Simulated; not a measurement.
# Formation energy and levels of the hydrogen interstitial H_i (antibonding, by N) in Ca3Al2N4 (C2/c)

Wanted: the transition levels of a hydrogen interstitial in Ca3Al2N4 (C2/c), from a cell of 72 host atoms with 1 H put in.

Calculated with an electronic-structure code; place-levels on PBEsol runs: charge-transition levels and formation energies with image-charge correction and potential alignment at the atomic sites; PAW set soft_1.

### Step 1. The starting structure

The cell holds 73 atoms: 24 Ca, 16 Al, 32 N and 1 H. Cell: a = 9.866 Å, b = 11.675 Å, c = 13.328 Å, α = 45.9°, β = 60.2°, γ = 75.9°. It derives from Ca3Al2N4 (space group C2/c). Nearest the centre at fractional (0.416, 0.600, 0.370): H73 at 0.00 Å, N41 at 1.01 Å, Ca21 at 1.66 Å, Ca13 at 2.13 Å, Al25 at 2.33 Å, Ca3 at 2.66 Å, N69 at 2.67 Å, Al31 at 2.94 Å.

Structure file:

```xyz
73
Lattice="-0.1958 8.2069 5.4728 10.3059 0.0000 5.4863 10.5017 8.2069 0.0135" Properties=species:S:1:pos:R:3 pbc="T T T"
Ca    3.9488    2.9756    2.4898
Ca    9.1997    7.0790    2.4966
Ca    9.0039    7.0790    7.9693
Ca   14.2548   11.1825    7.9761
Ca    6.3571    5.2313    2.9965
Ca   11.6080    9.3348    3.0033
Ca   11.4122    9.3348    8.4760
Ca   16.6630   13.4382    8.4828
Ca   10.2570    3.2707    6.8545
Ca   15.5079    7.3741    6.8612
Ca    5.0061    7.3741    6.8477
Ca   10.2570   11.4776    6.8545
Ca   10.3549    4.9362    4.1181
Ca   15.6057    9.0397    4.1249
Ca    5.1040    9.0397    4.1113
Ca   10.3549   13.1431    4.1181
Ca    9.1018    1.1279    5.2329
Ca   14.3527    5.2313    5.2397
Ca    3.8510    5.2313    5.2262
Ca    9.1018    9.3348    5.2329
Ca   11.5101    7.0790    5.7397
Ca   16.7609   11.1825    5.7464
Ca    6.2592   11.1825    5.7329
Ca   11.5101   15.2860    5.7397
Al    8.1431    5.0799    5.9728
Al   13.3940    9.1833    5.9795
Al    2.8923    9.1833    5.9660
Al    8.1431   13.2868    5.9728
Al   12.4688    3.1270    4.9998
Al   17.7196    7.2305    5.0066
Al    7.2179    7.2305    4.9931
Al   12.4688   11.3339    4.9998
Al   12.3709    5.0799    7.7362
Al   17.6218    9.1833    7.7430
Al    7.1200    9.1833    7.7294
Al   12.3709   13.2868    7.7362
Al    8.2410    3.1270    3.2364
Al   13.4919    7.2305    3.2431
Al    2.9901    7.2305    3.2296
Al    8.2410   11.3339    3.2364
N     9.0375    6.7305    5.3780
N    14.2883   10.8339    5.3847
N     3.7866   10.8339    5.3712
N     9.0375   14.9374    5.3780
N     8.6196    3.4871    5.0544
N    13.8705    7.5906    5.0612
N     3.3687    7.5906    5.0477
N     8.6196   11.6940    5.0544
N     6.4215    2.6270    2.8515
N    11.6723    6.7305    2.8582
N    11.4765    6.7305    8.3310
N    16.7274   10.8339    8.3378
N     8.7175    4.7198    2.3181
N    13.9683    8.8233    2.3248
N    13.7726    8.8233    7.7976
N    19.0234   12.9267    7.8044
N     3.8845    5.5799    2.6348
N     9.1353    9.6834    2.6416
N     8.9396    9.6834    8.1143
N    14.1904   13.7868    8.1211
N     1.5885    3.4871    3.1682
N     6.8393    7.5906    3.1750
N     6.6435    7.5906    8.6477
N    11.8944   11.6940    8.6545
N    11.5744    1.4765    5.5946
N    16.8253    5.5799    5.6014
N     6.3236    5.5799    5.5878
N    11.5744    9.6834    5.5946
N    11.9923    4.7198    5.9181
N    17.2432    8.8233    5.9249
N     6.7414    8.8233    5.9114
N    11.9923   12.9267    5.9181
H     9.9864    6.4476    5.5756
```

The host's dielectric constants go in as inputs: principal values (5.47, 5.64, 5.68) for the electrons alone, principal values (16.13, 16.35, 22.68) with the ions, computed on the host (DFPT, PBEsol).

The cell's shortest repeat is 9.9 Å.

### Step 2. What was run first

A transition level is the Fermi level at which two charge states cost the same, so each charge needs its own total energy, at its own relaxed structure.

Each atom starts 0.05 Å or so off its site in a random direction. Forces are taken at one point at (¼, ¼, ¼). The cell holds 1 electron more than the neutral one, with a uniform background that keeps it neutral on the whole.

The sampling was tested on the host first: at the k-points planned (1x1x1 shifted 0.25 0.25 0.25) its energy lies 0.005 eV an atom from the dense-mesh value, under the bound of 0.02 eV set for this test; that bounds the host's error, not the defect's.

One of the inputs; charge, spin and start change from state to state.

Input file qm1.relax/input.yaml:

```yaml
crystal:
  lattice:
    - [-0.19577325, 8.20690592, 5.47275331]
    - [10.30594619, 0.0, 5.48629118]
    - [10.50171944, 8.20690592, 0.01353787]
  atoms:
    - { symbol: Ca, position: [0.21604011, 0.2379503, 0.1465317] }
    - { symbol: Ca, position: [0.21604011, 0.2379503, 0.6465317] }
    - { symbol: Ca, position: [0.71604011, 0.7379503, 0.1465317] }
    - { symbol: Ca, position: [0.71604011, 0.7379503, 0.6465317] }
    - { symbol: Ca, position: [0.28395989, 0.2620497, 0.3534683] }
    - { symbol: Ca, position: [0.28395989, 0.2620497, 0.8534683] }
    - { symbol: Ca, position: [0.78395989, 0.7620497, 0.3534683] }
    - { symbol: Ca, position: [0.78395989, 0.7620497, 0.8534683] }
    - { symbol: Ca, position: [0.32426294, 0.92573706, 0.07426294] }
    - { symbol: Ca, position: [0.32426294, 0.92573706, 0.57426294] }
    - { symbol: Ca, position: [0.82426294, 0.42573706, 0.07426294] }
    - { symbol: Ca, position: [0.82426294, 0.42573706, 0.57426294] }
    - { symbol: Ca, position: [0.17573706, 0.57426294, 0.42573706] }
    - { symbol: Ca, position: [0.17573706, 0.57426294, 0.92573706] }
    - { symbol: Ca, position: [0.67573706, 0.07426294, 0.42573706] }
    - { symbol: Ca, position: [0.67573706, 0.07426294, 0.92573706] }
    - { symbol: Ca, position: [0.1034683, 0.8505221, 0.03395989] }
    - { symbol: Ca, position: [0.1034683, 0.8505221, 0.53395989] }
    - { symbol: Ca, position: [0.6034683, 0.3505221, 0.03395989] }
    - { symbol: Ca, position: [0.6034683, 0.3505221, 0.53395989] }
    - { symbol: Ca, position: [0.3965317, 0.6494779, 0.46604011] }
    - { symbol: Ca, position: [0.3965317, 0.6494779, 0.96604011] }
    - { symbol: Ca, position: [0.8965317, 0.1494779, 0.46604011] }
    - { symbol: Ca, position: [0.8965317, 0.1494779, 0.96604011] }
    - { symbol: Al, position: [0.45632748, 0.63306623, 0.16264998] }
    - { symbol: Al, position: [0.45632748, 0.63306623, 0.66264998] }
    - { symbol: Al, position: [0.95632748, 0.13306623, 0.16264998] }
    - { symbol: Al, position: [0.95632748, 0.13306623, 0.66264998] }
    - { symbol: Al, position: [0.04367252, 0.86693377, 0.33735002] }
    - { symbol: Al, position: [0.04367252, 0.86693377, 0.83735002] }
    - { symbol: Al, position: [0.54367252, 0.36693377, 0.33735002] }
    - { symbol: Al, position: [0.54367252, 0.36693377, 0.83735002] }
    - { symbol: Al, position: [0.41264998, 0.99795631, 0.20632748] }
    - { symbol: Al, position: [0.41264998, 0.99795631, 0.70632748] }
    - { symbol: Al, position: [0.91264998, 0.49795631, 0.20632748] }
    - { symbol: Al, position: [0.91264998, 0.49795631, 0.70632748] }
    - { symbol: Al, position: [0.08735002, 0.50204369, 0.29367252] }
    - { symbol: Al, position: [0.08735002, 0.50204369, 0.79367252] }
    - { symbol: Al, position: [0.58735002, 0.00204369, 0.29367252] }
    - { symbol: Al, position: [0.58735002, 0.00204369, 0.79367252] }
    - { symbol: "N", position: [0.46087693, 0.51962889, 0.35921945] }
    - { symbol: "N", position: [0.46087693, 0.51962889, 0.85921945] }
    - { symbol: "N", position: [0.96087693, 0.01962889, 0.35921945] }
    - { symbol: "N", position: [0.96087693, 0.01962889, 0.85921945] }
    - { symbol: "N", position: [0.25421628, 0.66727585, 0.17068213] }
    - { symbol: "N", position: [0.25421628, 0.66727585, 0.67068213] }
    - { symbol: "N", position: [0.75421628, 0.16727585, 0.17068213] }
    - { symbol: "N", position: [0.75421628, 0.16727585, 0.67068213] }
    - { symbol: "N", position: [0.10921945, 0.41027473, 0.21087693] }
    - { symbol: "N", position: [0.10921945, 0.41027473, 0.71087693] }
    - { symbol: "N", position: [0.60921945, 0.91027473, 0.21087693] }
    - { symbol: "N", position: [0.60921945, 0.91027473, 0.71087693] }
    - { symbol: "N", position: [0.07931787, 0.34217425, 0.49578372] }
    - { symbol: "N", position: [0.07931787, 0.34217425, 0.99578372] }
    - { symbol: "N", position: [0.57931787, 0.84217425, 0.49578372] }
    - { symbol: "N", position: [0.57931787, 0.84217425, 0.99578372] }
    - { symbol: "N", position: [0.39078055, 0.08972527, 0.28912307] }
    - { symbol: "N", position: [0.39078055, 0.08972527, 0.78912307] }
    - { symbol: "N", position: [0.89078055, 0.58972527, 0.28912307] }
    - { symbol: "N", position: [0.89078055, 0.58972527, 0.78912307] }
    - { symbol: "N", position: [0.42068213, 0.15782575, 0.00421628] }
    - { symbol: "N", position: [0.42068213, 0.15782575, 0.50421628] }
    - { symbol: "N", position: [0.92068213, 0.65782575, 0.00421628] }
    - { symbol: "N", position: [0.92068213, 0.65782575, 0.50421628] }
    - { symbol: "N", position: [0.03912307, 0.98037111, 0.14078055] }
    - { symbol: "N", position: [0.03912307, 0.98037111, 0.64078055] }
    - { symbol: "N", position: [0.53912307, 0.48037111, 0.14078055] }
    - { symbol: "N", position: [0.53912307, 0.48037111, 0.64078055] }
    - { symbol: "N", position: [0.24578372, 0.83272415, 0.32931787] }
    - { symbol: "N", position: [0.24578372, 0.83272415, 0.82931787] }
    - { symbol: "N", position: [0.74578372, 0.33272415, 0.32931787] }
    - { symbol: "N", position: [0.74578372, 0.33272415, 0.82931787] }
  supercell: [1, 1, 1]
  defects:
    - { interstitial: { symbol: H, position: [0.416075, 0.600323, 0.369555] } }
total_charge: -1
basis:
  ecutwfc: 420
  xc_grid: 2
hamiltonian:
  xc: pbesol
  pseudopotentials: { kind: paw, paw: { folder: soft_1 }, xc_functional: pbe }
kpoints:
  mp_grid: { grid: [1, 1, 1], shift: [0.25, 0.25, 0.25] }
scf:
  occupations: { method: fixed }
  max_iter: 100
output:
  forces: true
  charged_corrections:
    epsilon: [[5.63, 0.0, 0.04], [0.0, 5.68, 0.0], [0.04, 0.0, 5.48]]
    static_epsilon: [[16.38, 0.0, -0.46], [0.0, 16.13, 0.0], [-0.46, 0.0, 22.65]]
relax:
  f_tol: 0.02
  max_steps: 80
  random_displacement: { amplitude: 0.05, seed: 8477 }
checkpoint:
  write: "../qm1.relax.run"
  compress: false
  write_wavefunctions: true
  write_every: 100000
```

Run with:

```console
$ dft run input.yaml --threads 4 --pin off --max-ram 7536MiB --backend cpu --events-out ev --progress --plain --runs-dir out
```

The relaxed structure is kept and the sampling changed to a 2×2×2 shifted mesh.

The run of this state that the levels use, under PBEsol:

Input file qm1.point/input.yaml:

```yaml
crystal:
  checkpoint: "../qm1.relax.run"
  host: checkpoint
total_charge: -1
basis:
  ecutwfc: 420
  xc_grid: 2
hamiltonian:
  xc: pbesol
  pseudopotentials: { kind: paw, paw: { folder: soft_1 }, xc_functional: pbe }
kpoints:
  mp_grid: { grid: [2, 2, 2], shift: [0.5, 0.5, 0.5] }
scf:
  occupations: { method: fermi_dirac, width: 0.01 }
  max_iter: 100
output:
  forces: true
  eigenvalues: true
  charged_corrections:
    epsilon: [[5.63, 0.0, 0.04], [0.0, 5.68, 0.0], [0.04, 0.0, 5.48]]
    static_epsilon: [[16.38, 0.0, -0.46], [0.0, 16.13, 0.0], [-0.46, 0.0, 22.65]]
    defect_position: [0.416075, 0.600323, 0.369555]
  eigenstates: { localisation: true }
  populations: true
  band_densities: [{ bands: [v1, v1] }, { bands: [c1, c1] }]
  write_density: true
  write_potential: true
  volumetric_format: npy
  elf: true
checkpoint:
  read: "../qm1.relax.run"
  write: "../qm1.point.run"
  compress: false
  write_wavefunctions: false
  write_every: 100000
```

Relaxations under PBEsol at one point at (¼, ¼, ¼); times on 4 threads of Arm Neoverse V2, shared host:

```
charge  moment (μB)  occupations    outcome  steps  largest displacement against the far atoms (Å)     time
    −1            0        fixed  converged     21                                            2.23  3.2 min
     0            1        fixed  converged     13                                            1.09  4.5 min
    +1            0        fixed  converged     12                                            1.12  1.9 min
```

Single points under PBEsol at a 2×2×2 shifted mesh; times on 4 threads of Arm Neoverse V2, shared host:

```
charge  moment (μB)  occupations    outcome     time
    −1            0  fermi-dirac  converged     75 s
     0            1  fermi-dirac  converged  2.9 min
    +1            0  fermi-dirac  converged     75 s
```

Distances (Å) from H73 to the nearest atoms after relaxation with PBEsol:

```
charge  moment (μB)       1.       2.       3.       4.       5.       6.
    −1            0  Ca 2.03  Ca 2.03  Ca 2.12  Ca 2.12   N 2.44   N 2.44
     0            1   N 1.09  Ca 2.23  Ca 2.27  Ca 2.28  Al 2.49  Al 2.57
    +1            0   N 1.03  Ca 2.29  Ca 2.34  Ca 2.41  Al 2.47  Al 2.50
```

### Step 3. Levels against the band edges, PBEsol

A charged cell interacts with its images and the background, and its potential has another zero than the host's. place-levels removes the first by a point-charge model, screened by the static dielectric constant since the ions have relaxed around the charge, and the second by comparing potentials at atoms far from the defect.

The host is a run of the defect-free crystal in the same cutoffs, grids and k-points, so that basis and sampling errors cancel in part in the differences. Its band edges come from a run of the primitive cell that searches the zone for them. The host is run in a cell of 36 atoms on a matching mesh. Chemical potentials are energies per atom of H (H2 molecule), run with the same functional and cutoff.

Input file levels.point.yaml:

```yaml
host:
  run: host.point.run
  levels_from: { run: edges.point.run }
states: [qm1.point.run, q0_M1.point.run, qp1.point.run]
geometry_from:
  qm1.point.run: qm1.relax.run
  q0_M1.point.run: q0_M1.relax.run
  qp1.point.run: qp1.relax.run
  host.point.run: host.relax.run
chemical_potentials:
  H:
    energy: -15.609228
    dataset: "<sha256 of the dataset>"
epsilon:
  - [5.63, 0.0, 0.04]
  - [0.0, 5.68, 0.0]
  - [0.04, 0.0, 5.48]
static_epsilon:
  - [16.38, 0.0, -0.46]
  - [0.0, 16.13, 0.0]
  - [-0.46, 0.0, 22.65]
vertical:
  - { from: qm1.point.run, to: qm1.point_neutral.run }
  - { from: qp1.point.run, to: qp1.point_neutral.run }
```

Run with:

```console
$ dft place-levels levels.point.yaml -- --threads 4 --pin off --max-ram 7536MiB
```

Numbers of over 12 decimals in the logs are rounded to 6 here.

Output:

```text
[... repeated set-up lines and file paths are left out, and long positions are rounded to six places ...]
(+1/0) 2.324 eV above the valence edge, 0.169 eV under the conduction edge; not on the lower envelope
(0/-1) 0.706 eV above the valence edge, 1.786 eV under the conduction edge; not on the lower envelope
(+1/-1) 1.515 eV above the valence edge, 0.978 eV under the conduction edge: charges between them are lowest nowhere
formation energy of charge +1: -0.871 eV with the Fermi level at the valence edge
formation energy of charge 0: +1.453 eV with the Fermi level at the valence edge
formation energy of charge -1: +2.159 eV with the Fermi level at the valence edge
vertical -1 to 0: no energy, since no alignment is typed
  the change from vertical[0].from (qm1.point.run) to vertical[0].to (qm1.point_neutral.run): by its potential at epsilon [[5.63, 0, 0.04], [0, 5.68, 0], [0.04, 0, 5.48]] it stands at 0.574 0.577 0.329, with an rms radius of about 2.8 Å (1.6 1.7 1.6 Å across [...]
vertical +1 to 0: no energy, since no alignment is typed
  the change from vertical[1].from (qp1.point.run) to vertical[1].to (qp1.point_neutral.run): by its potential at epsilon [[5.63, 0, 0.04], [0, 5.68, 0], [0.04, 0, 5.48]] it stands at 0.555 0.560 0.354, with an rms radius of about 4.2 Å (2.5 2.4 2.3 Å across [...]
  edges by pbesol of host.levels_from (edges.point.run), its mesh sampled to repeats of 27.38 Å (the valence edge +0.114 eV and the conduction edge -0.130 eV from those of the host's own run), gap 2.493 eV; the host is sampled to repeats of 19.73 Å
  the defect's cells are sampled to repeats of 19.73 Å, like sampling
  charge +1: -63666.4814 eV with its correction of +0.137 eV, at epsilon [[16.38, 0, -0.46], [0, 16.13, 0], [-0.46, 0, 22.65]], aligned at sites: +0.0228 eV, mean over 34 atomic sites at or beyond 4.93 Å from the defect at [0.4161, 0.6003, 0.3696], with [...]
  charge 0: +0.000 eV for its dipole among its images, +0.000 omitted
  charge -1: -63646.4379 eV with its correction of +0.092 eV, at epsilon [[16.38, 0, -0.46], [0, 16.13, 0], [-0.46, 0, 22.65]], aligned at sites: +0.0227 eV, mean over 34 atomic sites at or beyond 4.93 Å from the defect at [0.4161, 0.6003, 0.3696], with [...]
  of states[2] (qp1.point.run): it parts from the run at its places by a charge that spreads by about 2.5 Å along one vector (1.5 Å or more is wide), by its potential at epsilon [[5.63, 0, 0.04], [0, 5.68, 0], [0.04, 0, 5.48]], taken for that of held ions [...]
  of states[1] (q0_M1.point.run): its displacements don't fall off away from the defect: farther atoms stand 0.017 Å off the host's places. [...]
  of states[0] (qm1.point.run): it parts from the run at its places by a charge that spreads by about 1.7 Å along one vector (1.4 Å or more is wide), by its potential at epsilon [[5.63, 0, 0.04], [0, 5.68, 0], [0.04, 0, 5.48]], taken for that of held ions [...]
  of vertical[0].from (qm1.point.run): its displacements don't fall off away from the defect: farther atoms stand 0.023 Å off the host's places. [...]
  of vertical[0].to (qm1.point_neutral.run): its displacements don't fall off away from the defect: farther atoms stand 0.023 Å off the host's places. [...]
  of vertical[1].from (qp1.point.run): its displacements don't fall off away from the defect: farther atoms stand 0.023 Å off the host's places. [...]
  of vertical[1].to (qp1.point_neutral.run): its displacements don't fall off away from the defect: farther atoms stand 0.023 Å off the host's places. [...]
```

The job ended after 0.3 s (4 threads of Arm Neoverse V2, shared host).

Under PBEsol the gap is 2.49 eV, (+1/0) 2.32, (0/−1) 0.71 eV; the steps are inverted, so the lowest state changes at (+1/−1) 1.52 eV.

Levels between the charges placed, in eV above the valence top:

```
        gap (eV)  (+1/0)  (0/−1)
PBEsol      2.49    2.32    0.71
```

Corrections by state:

```
charge  moment (μB)  image terms and alignment (eV)  band filling (eV)                                  ε used  over the lowest of its charge, as the program ranks them, band filling apart (eV)
    +1          0.0                           0.137                  -  principal values (16.13, 16.35, 22.68)                                                                              0.000
     0          1.0                           0.000                  -                                       -                                                                              0.000
    −1          0.0                           0.092                  -  principal values (16.13, 16.35, 22.68)                                                                              0.000
```

The charged structures listed were also run neutral, and place-levels reads from each pair, by the potential or the spins, how wide the charge is by which they differ; that can be the carrier of either run.

```
charge  rms radius (Å)  spread where it is widest against the cell (Å)  wide from (Å)  reading
    +1             4.2                                            2.49           1.46     wide
    −1             2.8                                            1.69           1.43     wide
```

The neutral runs of these pairs need not share the spin of the lowest neutral state, and very wide values only mean spread over the cell.

From the program's caveats on the states, each cut to its opening words:

- charge +1: it parts from the run at its places by a charge that spreads by about 2.5 Å along one vector (1.5 Å or more is wide), by its potential at epsilon [[5.63, 0, [...]
- charge +1, −1: its displacements don't fall off away from the defect: farther atoms stand 0.023 Å off the host's places
- charge 0 (1 μB): its displacements don't fall off away from the defect: farther atoms stand 0.017 Å off the host's places
- charge −1: it parts from the run at its places by a charge that spreads by about 1.7 Å along one vector (1.4 Å or more is wide), by its potential at epsilon [[5.63, 0, [...]

(Part 1 of 2 ends here.)

[Logs are printed without paths, hosts, clocks, repeated set-up lines and the standing remarks that a program may print on its own settings, such as how far it seeks lower states.]

[Hosts, paths, dates, database ids (printed as entryN), source tags and the programs' standing remarks are cut or masked in the printed files.]

[Where a table of states has a column of steps, it counts the stored structures, which are thinned; the runs took as many ionic steps or more.]

[A defect's name tells the site on which it was built; relaxed atoms can leave that site.]

[For some hosts the program warned that the k-mesh of the response run may be too coarse for force constants and the static dielectric constant; such warnings are not shown here.]
